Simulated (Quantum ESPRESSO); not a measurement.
# CsBr (Pm-3m): from the cell to the phonon bands, part 3 of 5

How does CsBr (Pm-3m) vibrate, and is this structure a minimum?

Quantum ESPRESSO 7.5; DFT PBE, scalar-relativistic, plane waves, PseudoDojo norm-conserving pseudopotentials.

So far, highest frequency (cm⁻¹): step 7 (dispersion) 99.8.

The database entry behind the starting cell differs from later determinations by our own check (0.1 to 0.3 % short, probably kX units), so it need not match the best structure at ambient conditions.

## Step 9: Zone-centre analysis

A rigid shift of the crystal must cost nothing, but grids and finite bases break this; the acoustic sum rule is imposed before the matrix is diagonalised again. With Born charges the intensities follow, and the static dielectric tensor.

The input, dynmat.in:

```
&INPUT
  fildyn = 'x.dyn1'
  asr    = 'simple'
  fileig = 'dynmat.eig'
  lperm  = .true.
/
```

The run is started by

```sh
$ dynmat.x -in dynmat.in > dynmat.out
```

The program printed:

```text
[banner, memory and clock lines left out]
Program DYNMAT v.7.5

     Reading Dynamical Matrix from file x.dyn1
     ...Force constants read
     ...epsilon and Z* read
     A direction for q was not specified:TO-LO splitting will be absent

     Polarizability (A^3 units)
     multiply by 0.607702 for Clausius-Mossotti correction
        13.012242   -0.000000    0.000000
         0.000000   13.012242    0.000000
         0.000000    0.000000   13.012242

     IR activities are in (D/A)^2/amu units

# mode   [cm-1]    [THz]      IR
    1     -0.00   -0.0000    0.0000
    2     -0.00   -0.0000    0.0000
    3     -0.00   -0.0000    0.0000
    4     55.14    1.6530    0.8037
    5     55.14    1.6530    0.8037
    6     55.14    1.6530    0.8037

Electronic dielectric permittivity tensor (relative, adimensional)
         2.936626   -0.000000    0.000000
         0.000000    2.936626    0.000000
         0.000000    0.000000    2.936626

 ... with zone-center polar mode contributions
         9.614230    0.000000    0.000000
         0.000000    9.614230    0.000000
         0.000000    0.000000    9.614230
```

It took 0.45 s on 1 thread of Arm Neoverse V2, shared host.

This step gave:

```yaml
highest_optical_zone_centre_mode_no_lo_to_term: 55.14 cm⁻¹
lowest_optical_zone_centre_mode: 55.14 cm⁻¹
mean_static_dielectric_constant: 9.614
```

Unit eigenvectors of the mass-weighted matrix after the sum rule; no LO-TO term. The modes at Γ (shares of kinetic energy by element, %):

| mode | frequency (cm⁻¹) | symmetry | Cs % | Br % |
| --- | --- | --- | --- | --- |
| 1 | 0.0 | acoustic | 62 | 38 |
| 2 | 0.0 | acoustic | 62 | 38 |
| 3 | 0.0 | acoustic | 62 | 38 |
| 4 | 55.1 | T1u | 38 | 62 |
| 5 | 55.1 | T1u | 38 | 62 |
| 6 | 55.1 | T1u | 38 | 62 |

Displacements in mode 5 (55.1 cm⁻¹), the largest set to 1:
```
Cs1  0.00  0.00 -0.60
Br2  0.00  0.00  1.00
```

Degenerate modes summed, no LO-TO term. Lines of the infrared spectrum (strongest = 100):

| position (cm⁻¹) | lines merged | label | IR intensity, relative |
| --- | --- | --- | --- |
| 55 | 3 | T1u | 100 |

Static dielectric tensor (ions relaxed, fixed cell):

```
9.61 0.00 0.00
0.00 9.61 0.00
0.00 0.00 9.61
```

The rule moves no optical mode by more than 0.1 cm⁻¹.

## Step 10: A frozen mode

The atoms are moved along one mode, by 0.015 Å at most in any Cartesian component, and the restoring forces give its frequency without the response code: a check of the response kernel of this functional.

The input, frozen.in:

```
&CONTROL
  calculation = 'scf'
  prefix      = 'x'
  outdir      = './tmp'
  pseudo_dir  = './pseudo'
  tprnfor     = .true.
/
&SYSTEM
  ibrav       = 0
  nat         = 2
  ntyp        = 2
  ecutwfc     = 55.0
  occupations = 'fixed'
  nbnd        = 10
/
&ELECTRONS
  conv_thr         = 1.0d-11
  mixing_beta      = 0.7
  electron_maxstep = 100
/
ATOMIC_SPECIES
 Cs    132.9055  Cs.upf
 Br     79.9040  Br.upf
CELL_PARAMETERS angstrom
     4.387044756    0.000000000    0.000000000
     0.000000000    4.387044756    0.000000000
     0.000000000    0.000000000    4.387044756
ATOMIC_POSITIONS crystal
 Cs     0.000000000  -0.002055695   0.000000000
 Br     0.500000000   0.503419158   0.500000000
K_POINTS automatic
 8 8 8 0 0 0
```

The run is started by

```sh
$ OMP_NUM_THREADS=1 mpirun -n 4 pw.x -nk 4 -in frozen.in > frozen.out
```

The program printed:

```text
[banners, grids, parts of the stress and lines that vanish by symmetry left out]
[banner, memory and clock lines left out]
Program PWSCF v.7.5

     Message from routine setup:
     using ibrav=0 with symmetry is DISCOURAGED, use correct ibrav instead

     G-vector sticks info

     bravais-lattice index     =            0
     lattice parameter (alat)  =       8.2903  a.u.
     unit-cell volume          =     569.7873 (a.u.)^3
     number of atoms/cell      =            2
     number of atomic types    =            2
     number of electrons       =        16.00
     number of Kohn-Sham states=           10
     kinetic-energy cutoff     =      55.0000  Ry
     charge density cutoff     =     220.0000  Ry
     scf convergence threshold =      1.0E-11
     mixing beta               =       0.7000
     number of iterations used =            8  plain     mixing
     Exchange-correlation= PBE
                           (   1   4   3   4   0   0   0)

     celldm(1)=   8.290313  celldm(2)=   0.000000  celldm(3)=   0.000000
     celldm(4)=   0.000000  celldm(5)=   0.000000  celldm(6)=   0.000000

     crystal axes: (cart. coord. in units of alat)
               a(1) = (   1.000000   0.000000   0.000000 )
               a(2) = (   0.000000   1.000000   0.000000 )
               a(3) = (   0.000000   0.000000   1.000000 )

     reciprocal axes: (cart. coord. in units 2 pi/alat)
               b(1) = (  1.000000  0.000000  0.000000 )
               b(2) = (  0.000000  1.000000  0.000000 )
               b(3) = (  0.000000  0.000000  1.000000 )

     PseudoPot. # 1 for Cs read from file:
     ./pseudo/Cs.upf
     Pseudo is Norm-conserving + core correction, Zval =  9.0
     Using radial grid of 2414 points,  8 beta functions with:
                l(1) =   0
                l(2) =   0
                l(3) =   1
                l(4) =   1
                l(5) =   2
                l(6) =   2
                l(7) =   3
                l(8) =   3

     PseudoPot. # 2 for Br read from file:
     ./pseudo/Br.upf
     Pseudo is Norm-conserving + core correction, Zval =  7.0
     Using radial grid of 1098 points,  6 beta functions with:
                l(1) =   0
                l(2) =   0
                l(3) =   1
                l(4) =   1
                l(5) =   2
                l(6) =   2

     atomic species   valence    mass     pseudopotential
     Cs                9.00   132.90550     Cs( 1.00)
     Br                7.00    79.90400     Br( 1.00)

      8 Sym. Ops. (no inversion) found

   Cartesian axes

     site n.     atom                  positions (alat units)
         1        Cs     tau(   1) = (   0.0000000  -0.0020557   0.0000000  )
         2        Br     tau(   2) = (   0.5000000   0.5034192   0.5000000  )

     number of k points=    75
                       cart. coord. in units 2pi/alat
        k(    1) = (   0.0000000   0.0000000   0.0000000), wk =   0.0039062
        k(    2) = (   0.0000000   0.0000000   0.1250000), wk =   0.0156250
        k(    3) = (   0.0000000   0.0000000   0.2500000), wk =   0.0156250
        [... further k-points left out ...]

     Dense  grid:    31439 G-vectors     FFT dimensions: (  40,  40,  40)

     Initial potential from superposition of free atoms

     starting charge      15.9618, renormalised to      16.0000
     Starting wfcs are    9 randomized atomic wfcs +    1 random wfcs

     per-process dynamical memory:    33.3 Mb

     Self-consistent Calculation

     iteration #  1     ecut=    55.00 Ry     beta= 0.70
     Davidson diagonalization with overlap
     ethr =  1.00E-02,  avg # of iterations =  4.9

     Threshold (ethr) on eigenvalues was too large:
     Diagonalizing with lowered threshold

     Davidson diagonalization with overlap
     ethr =  3.63E-04,  avg # of iterations =  2.3

     total energy              =     -78.45902696 Ry
     estimated scf accuracy    <       0.05732886 Ry

     iteration #  2     ecut=    55.00 Ry     beta= 0.70
     Davidson diagonalization with overlap
     ethr =  3.58E-04,  avg # of iterations =  2.8

     total energy              =     -78.47696166 Ry
     estimated scf accuracy    <       0.01462643 Ry

     iteration #  3     ecut=    55.00 Ry     beta= 0.70
     Davidson diagonalization with overlap
     ethr =  9.14E-05,  avg # of iterations =  2.4

     total energy              =     -78.47970930 Ry
     estimated scf accuracy    <       0.00026291 Ry

     iteration #  4     ecut=    55.00 Ry     beta= 0.70
     Davidson diagonalization with overlap
     c_bands:  1 eigenvalues not converged
     c_bands:  1 eigenvalues not converged
     ethr =  1.64E-06,  avg # of iterations =  9.3

     total energy              =     -78.47983442 Ry
     estimated scf accuracy    <       0.00003486 Ry

     iteration #  5     ecut=    55.00 Ry     beta= 0.70
     Davidson diagonalization with overlap
     ethr =  2.18E-07,  avg # of iterations =  4.3

     total energy              =     -78.47984718 Ry
     estimated scf accuracy    <       0.00000042 Ry

     iteration #  6     ecut=    55.00 Ry     beta= 0.70
     Davidson diagonalization with overlap
     ethr =  2.60E-09,  avg # of iterations =  6.6

     total energy              =     -78.47984828 Ry
     estimated scf accuracy    <       0.00000017 Ry

     iteration #  7     ecut=    55.00 Ry     beta= 0.70
     Davidson diagonalization with overlap
     ethr =  1.07E-09,  avg # of iterations =  2.3

     total energy              =     -78.47984834 Ry
     estimated scf accuracy    <          3.1E-09 Ry

     iteration #  8     ecut=    55.00 Ry     beta= 0.70
     Davidson diagonalization with overlap
     ethr =  1.94E-11,  avg # of iterations =  5.8

     total energy              =     -78.47984834 Ry
     estimated scf accuracy    <          7.9E-10 Ry

     iteration #  9     ecut=    55.00 Ry     beta= 0.70
     Davidson diagonalization with overlap
     ethr =  4.96E-12,  avg # of iterations =  2.8

     End of self-consistent calculation

          k = 0.0000 0.0000 0.0000 (  3887 PWs)   bands (ev):

   -17.3093  -9.7181  -3.9265  -3.9265  -3.9264   2.5543   2.5545   2.5545
     6.8344   7.5569

          k = 0.0000 0.0000 0.1250 (  3895 PWs)   bands (ev):

   -17.3036  -9.7183  -3.9802  -3.9149  -3.9148   2.3351   2.5326   2.5327
     7.1899   7.8678

     [... levels at further k-points left out ...]

     highest occupied, lowest unoccupied level (ev):     2.5750    6.8344

!    total energy              =     -78.47984834 Ry
     estimated scf accuracy    <          9.4E-12 Ry

     The total energy is the sum of the following terms:
     one-electron contribution =      -7.05047492 Ry
     hartree contribution      =       9.46335981 Ry
     xc contribution           =     -24.21396962 Ry
     ewald contribution        =     -56.67876361 Ry

     convergence has been achieved in   9 iterations

     Forces acting on atoms (cartesian axes, Ry/au):

     atom    1 type  1   force =     0.00000000    0.00052007    0.00000000
     atom    2 type  2   force =     0.00000000   -0.00052007    0.00000000

     Total force =     0.000735     Total SCF correction =     0.000000

     XML data file, charge density, pseudopotentials, collected wavefunctions
```

Elapsed: 12 s, on 4 MPI ranks; 47 s of CPU time.

This step gave:

- frequency from the forces: 55.1 cm⁻¹
- frequency from linear response: 55.1 cm⁻¹

The forces give 55.1 cm⁻¹ against 55.1 cm⁻¹ from linear response after the sum rule.

## Step 11: Sum rules set otherwise: a sum rule for molecules or wires on a crystal

This rule also removes rotations, which suits wires and not a crystal; it is tried to see the harm.

The input, dynmat.in:

```
&INPUT
  fildyn = 'x.dyn1'
  asr    = 'one-dim'
  fileig = 'dynmat.eig'
  lperm  = .true.
/
```

The run is started by

```sh
$ dynmat.x -in dynmat.in > dynmat.out
```

The program printed:

```text
[banner, memory and clock lines left out]
Program DYNMAT v.7.5

     Reading Dynamical Matrix from file x.dyn1
     ...Force constants read
     ...epsilon and Z* read
asr rotation axis in 1D system=    3
     Acoustic Sum Rule: || Z*(ASR) - Z*(orig)|| =    1.864590E+00
     Acoustic Sum Rule: ||dyn(ASR) - dyn(orig)||=    2.290163E-02
     A direction for q was not specified:TO-LO splitting will be absent

     Polarizability (A^3 units)
     multiply by 0.607702 for Clausius-Mossotti correction
        13.012242   -0.000000    0.000000
         0.000000   13.012242    0.000000
         0.000000    0.000000   13.012242

     IR activities are in (D/A)^2/amu units

# mode   [cm-1]    [THz]      IR
    1     -0.00   -0.0000    0.0000
    2     -0.00   -0.0000    0.0000
    3      0.00    0.0000    0.0000
    4      0.00    0.0000    0.0000
    5     55.06    1.6507    0.8037
    6     55.06    1.6507    0.8037

Electronic dielectric permittivity tensor (relative, adimensional)
         2.936626   -0.000000    0.000000
         0.000000    2.936626    0.000000
         0.000000    0.000000    2.936626

 ... with zone-center polar mode contributions
         6.284786    3.348159   -0.000000
         3.348159    6.284786   -0.000000
        -0.000000   -0.000000    9.632945
```

Elapsed: 0.45 s, on 1 thread.

The program raised no error, yet the settings are not those of a careful run.

The fault: a sum rule for molecules or wires on a crystal; 1 optical mode is projected out to zero frequency, as if it were a rotation, and the static dielectric tensor is spoilt.

For a crystal the rule has to be 'simple' or 'crystal'.

Zone-centre frequencies as printed; negative means imaginary. Modes:

| mode | frequency (cm⁻¹) |
| --- | --- |
| 1 | 0 |
| 2 | 0 |
| 3 | 0 |
| 4 | 0 |
| 5 | 55.06 |
| 6 | 55.06 |

## Step 12: The LO-TO splitting (1 0 0)

A longitudinal polar mode sets up a macroscopic field that stiffens it; the term hangs on the direction from which q goes to zero.

The input, dynmat.in:

```
&INPUT
  fildyn = 'x.dyn1'
  asr    = 'simple'
  fileig = 'dynmat.eig'
  q(1)   = 1.0
  q(2)   = 0.0
  q(3)   = 0.0
/
```

The run is started by

```sh
$ dynmat.x -in dynmat.in > dynmat.out
```

The program printed:

```text
[banner, memory and clock lines left out]
Program DYNMAT v.7.5

     Reading Dynamical Matrix from file x.dyn1
     ...Force constants read
     ...epsilon and Z* read

     Polarizability (A^3 units)
     multiply by 0.607702 for Clausius-Mossotti correction
        13.012242   -0.000000    0.000000
         0.000000   13.012242    0.000000
         0.000000    0.000000   13.012242

     IR activities are in (D/A)^2/amu units

# mode   [cm-1]    [THz]      IR
    1     -0.00   -0.0000    0.0000
    2     -0.00   -0.0000    0.0000
    3      0.00    0.0000    0.0000
    4     55.14    1.6530    0.8037
    5     55.14    1.6530    0.8037
    6     99.77    2.9909    0.8037
```

It took 0.45 s on 1 thread.

Read from the output:

```yaml
highest_mode_moved_by_the_lo_to_term: 99.77 cm⁻¹
```

Zone-centre frequencies as printed; negative means imaginary. Modes:

| mode | frequency (cm⁻¹) |
| --- | --- |
| 1 | 0 |
| 2 | 0 |
| 3 | 0 |
| 4 | 55.14 |
| 5 | 55.14 |
| 6 | 99.77 |

The field moves one mode, from 55 to 100 cm⁻¹; the others stay.

## Step 13: The dispersion under another sum rule (asr no)

The sum rule corrects the force constants themselves, so it can shift branches at any wavevector, low ones most.

The input, matdyn.in:

```
&INPUT
  asr              = 'no'
  flfrc            = 'x.fc'
  flfrq            = 'x.freq'
  flvec            = 'x.modes'
  q_in_band_form   = .true.
  q_in_cryst_coord = .true.
/
8
  0.0000000   0.0000000   0.0000000   8  ! GAMMA
  0.0000000   0.5000000   0.0000000   8  ! X
  0.5000000   0.5000000   0.0000000   8  ! M
  0.0000000   0.0000000   0.0000000   8  ! GAMMA
  0.5000000   0.5000000   0.5000000   8  ! R
  0.0000000   0.5000000   0.0000000   1  ! X
  0.5000000   0.5000000   0.5000000   8  ! R
  0.5000000   0.5000000   0.0000000   1  ! M
```

The run is started by

```sh
$ matdyn.x -in matdyn.in > matdyn.out
```

The program printed:

```text
[banner, memory and clock lines left out]
Program MATDYN v.7.5

 mass for atomic type   1 not given; uses mass from file x.fc
 mass for atomic type   2 not given; uses mass from file x.fc
```

Elapsed: 0.5 s, on 1 thread.

Numbers from this step:

```
lowest frequency on the path : -2.824 cm⁻¹
```

At the labelled points the branches move by no more than 2.9 cm⁻¹.

## Step 14: Ground state, volume × 0.97

Bonds stiffen under compression, so frequencies follow the volume; the atoms are not relaxed anew.

The input, scf.in:

```
&CONTROL
  calculation = 'scf'
  prefix      = 'x'
  outdir      = './tmp'
  pseudo_dir  = './pseudo'
  tprnfor     = .true.
  tstress     = .true.
/
&SYSTEM
  ibrav       = 0
  nat         = 2
  ntyp        = 2
  ecutwfc     = 55.0
  occupations = 'fixed'
  nbnd        = 10
/
&ELECTRONS
  conv_thr         = 1.0d-12
  mixing_beta      = 0.7
  electron_maxstep = 100
/
ATOMIC_SPECIES
 Cs    132.9055  Cs.upf
 Br     79.9040  Br.upf
CELL_PARAMETERS angstrom
     4.342728143    0.000000000    0.000000000
     0.000000000    4.342728143    0.000000000
     0.000000000    0.000000000    4.342728143
ATOMIC_POSITIONS crystal
 Cs     0.000000000   0.000000000   0.000000000
 Br     0.500000000   0.500000000   0.500000000
K_POINTS automatic
 8 8 8 0 0 0
```

The run is started by

```sh
$ OMP_NUM_THREADS=1 mpirun -n 4 pw.x -nk 4 -in scf.in > scf.out
```

The program printed:

```text
[banners, grids, parts of the stress and lines that vanish by symmetry left out]
[banner, memory and clock lines left out]
Program PWSCF v.7.5

[...]
kinetic-energy cutoff     =      55.0000  Ry
     charge density cutoff     =     220.0000  Ry
     scf convergence threshold =      1.0E-12
[...]
Exchange-correlation= PBE
                           (   1   4   3   4   0   0   0)
[...]
48 Sym. Ops., with inversion, found
[...]
number of k points=    35
[...]
c_bands:  1 eigenvalues not converged
[...]
End of self-consistent calculation
[...]
highest occupied, lowest unoccupied level (ev):     2.8092    7.1829
!    total energy              =     -78.47963000 Ry
[...]
convergence has been achieved in  10 iterations
[...]
atom    1 type  1   force =     0.00000000    0.00000000    0.00000000
     atom    2 type  2   force =     0.00000000    0.00000000    0.00000000
     Total force =     0.000000     Total SCF correction =     0.000000
[...]
total   stress  (Ry/bohr**3)                   (kbar)     P=        4.04
[...]
XML data file, charge density, pseudopotentials, collected wavefunctions
```

Run time: 7.1 s. Hardware: 4 MPI ranks; 28 s of CPU time.

Numbers from this step:

- volume per atom: 40.95 Å³
- pressure: 0.4040 GPa
- gap on the k-mesh: 4.374 eV

[end of part 3 of 5]

[Host names and launcher messages were left out of these logs when they were recorded.]

[Logs are printed without paths, hosts, clocks, repeated set-up lines and the standing remarks that a program may print on its own settings, such as how far it seeks lower states.]

[Hosts, paths, dates, database ids (printed as entryN), source tags and the programs' standing remarks are cut or masked in the printed files.]
